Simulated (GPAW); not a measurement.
Two runs on CsH (Pm-3m).

It takes space group Pm-3m (No. 221, cubic). The conventional cell has a = 3.818 Å, b = 3.818 Å, c = 3.818 Å, α = 90.00°, β = 90.00°, γ = 90.00°. Nearest to Cs lie 8 H at 3.31 Å. Nearest to H lie 8 Cs at 3.31 Å. Farther neighbours are not listed.

```xyz
2
Lattice="3.8184 0.0000 0.0000 0.0000 3.8184 0.0000 0.0000 0.0000 3.8184" Properties=species:S:1:pos:R:3 pbc="T T T"
Cs    0.0000    0.0000    0.0000
H     1.9092    1.9092    1.9092
```

The cell and positions are those that the Materials Project relaxed with its own functionals (PBE, PBE+U or r2SCAN), kept fixed. Spin-orbit coupling is left out unless a run names it.

The first (GPAW, G0W0 on LDA, PAW, 4×4×4 mesh, 176 bands, screening to 125 eV, Godby-Needs plasmon pole) moved the gap on the mesh from 2.27 eV to 4.49 eV.

Q: What gap does the second give (GPAW, G0W0 with rALDA vertex on LDA, PAW, 4×4×4 mesh, 82 bands, screening to 75 eV, Godby-Needs plasmon pole)?

4.37 eV, that is −0.13 eV from the first. 

These stock PAW sets were not made for GW.

In the G0W0 with rALDA vertex run levels were corrected at 3 k points alone, so a gap called «on the mesh» is the least over those, and an edge elsewhere would be missed.

Wall times in the study that this comes from, which may hold more runs than are used here (GPAW, LDA, CsH, 2 atoms, k-mesh 4×4×4, cutoff 600 eV), all on 4 MPI ranks of Intel Xeon Platinum 8259CL at 2.50GHz (Skylake/Cascade Lake), shared host:

| run | bands | screening cutoff | frequencies | wall time |
| --- | --- | --- | --- | --- |
| states at fixed density | 186 | – | – | 24 s |
| GW | 176 | 125 eV | plasmon pole | 8.1 min |
| GW | 82 | 75 eV | plasmon pole | 1.7 min |

Each time is that of one step. Some steps read the files of earlier runs, which need not all be listed here.

[Paths, hosts, dates, memory and timing lines, banners, echoed tables and standing remarks are left out of the program output.]

[Logs are printed without paths, hosts, clocks, repeated set-up lines and the standing remarks that a program may print on its own settings, such as how far it seeks lower states.]

[Runs of the session that timed out or met a known fault of the program may be left out.]

[Hosts, paths, dates, database ids (printed as entryN), source tags and the programs' standing remarks are cut or masked in the printed files.]
